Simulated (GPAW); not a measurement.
WN2 (R-3m), N K edge of atom 2, with 3 N at 1.70 Å (pyramidal, site symmetry 3m). Method: GPAW, LDA, excited-electron core hole (neutral cell), 12-atom cell with 5.8 Å between holes, 6×6×6 k points, dipole transitions, Gaussian full width 0.9 eV up to 4 eV, rising linearly to 3.5 eV at 25 eV, without spin-orbit coupling.

```xyz
3
Lattice="1.4450 0.8343 5.4667 -1.4450 0.8343 5.4667 0.0000 -1.6685 5.4667" Properties=species:S:1:pos:R:3 pbc="T T T"
W     0.0000    0.0000    0.0000
N     0.0000    0.0000   13.4972
N     0.0000    0.0000    2.9028
```

Energy from the lowest empty level; a common scale on which the isotropic spectrum has a mean of 1 over the first 20 eV.

| E (eV) | curve 1 | curve 2 |
| --- | --- | --- |
| -2.0 | 0.00 | 0.00 |
| -1.0 | 0.01 | 0.02 |
| 0.0 | 1.73 | 1.45 |
| 1.0 | 2.54 | 2.59 |
| 2.0 | 1.35 | 5.04 |
| 3.0 | 0.58 | 4.58 |
| 4.0 | 0.52 | 2.95 |
| 5.0 | 0.49 | 1.78 |
| 6.0 | 0.33 | 1.10 |
| 7.0 | 0.34 | 0.20 |
| 8.0 | 0.49 | 0.18 |
| 9.0 | 0.47 | 0.17 |
| 10.0 | 0.32 | 0.15 |
| 11.0 | 0.22 | 0.23 |
| 12.0 | 0.24 | 0.50 |
| 13.0 | 0.37 | 0.74 |
| 14.0 | 0.44 | 0.62 |
| 15.0 | 0.44 | 0.35 |
| 16.0 | 0.55 | 0.18 |
| 17.0 | 0.79 | 0.13 |
| 18.0 | 0.96 | 0.17 |
| 19.0 | 0.99 | 0.24 |
| 20.0 | 0.91 | 0.27 |
| 21.0 | 0.78 | 0.27 |
| 22.0 | 0.70 | 0.28 |
| 23.0 | 0.62 | 0.30 |
| 24.0 | 0.54 | 0.30 |
| 25.0 | 0.50 | 0.30 |
| 26.0 | 0.49 | 0.34 |
| 27.0 | 0.47 | 0.42 |
| 28.0 | 0.46 | 0.52 |
| 29.0 | 0.46 | 0.59 |
| 30.0 | 0.43 | 0.60 |
| 31.0 | 0.39 | 0.59 |
| 32.0 | 0.36 | 0.55 |

Q: The curves are for the electric vector along different Cartesian axes of the cell as given, averaged over the symmetry-equivalent atoms. Which is which?

Curve 1: along z (c), main maxima 0.6 eV (2.96), 8.4 eV (0.52) and 18.8 eV (0.99). Curve 2: along x (⊥ c) (the other in-plane axis gives the same curve within 3 %), main maxima 2.5 eV (6.36), 4.2 eV (3.14) and 13.2 eV (0.75). A K edge sees empty p states on the absorber. Each direction probes the empty orbitals that point along it. The holes are only 5.8 Å apart, so the shape is probably not converged with cell size; no larger cell was run here. The mesh is coarse (0.25 Å⁻¹ between points), so small maxima may be mesh ripples.

Wall times of the underlying runs (GPAW, LDA, WN2, cutoff 500 eV), all on 4 MPI ranks of Intel Xeon Platinum 8488C (Sapphire Rapids), shared host:

| run | atoms | k-mesh | spectrum's k-mesh | empty bands | core hole | wall time |
| --- | --- | --- | --- | --- | --- | --- |
| SCF | 3 | 10×10×10 | – | – | – | 47 s |
| core-level spectrum | 12 | 5×5×5 | 6×6×6 | 117 | XCH | 4.4 min |

[Banner, clock and machine lines of the logs are left out without a mark of their own.]

[Logs are printed without paths, hosts, clocks, repeated set-up lines and the standing remarks that a program may print on its own settings, such as how far it seeks lower states.]

[Hosts, paths, dates, database ids (printed as entryN), source tags and the programs' standing remarks are cut or masked in the printed files.]

[Lists of maxima count a maximum above −3 eV only where it reaches 4 % of the highest in the window and stands out from its surroundings by 2 % of it (1.5 % where it reaches 55 %); shoulders and weaker maxima are passed over, and of the rest the first, up to two pre-edge ones and the few strongest are named.]
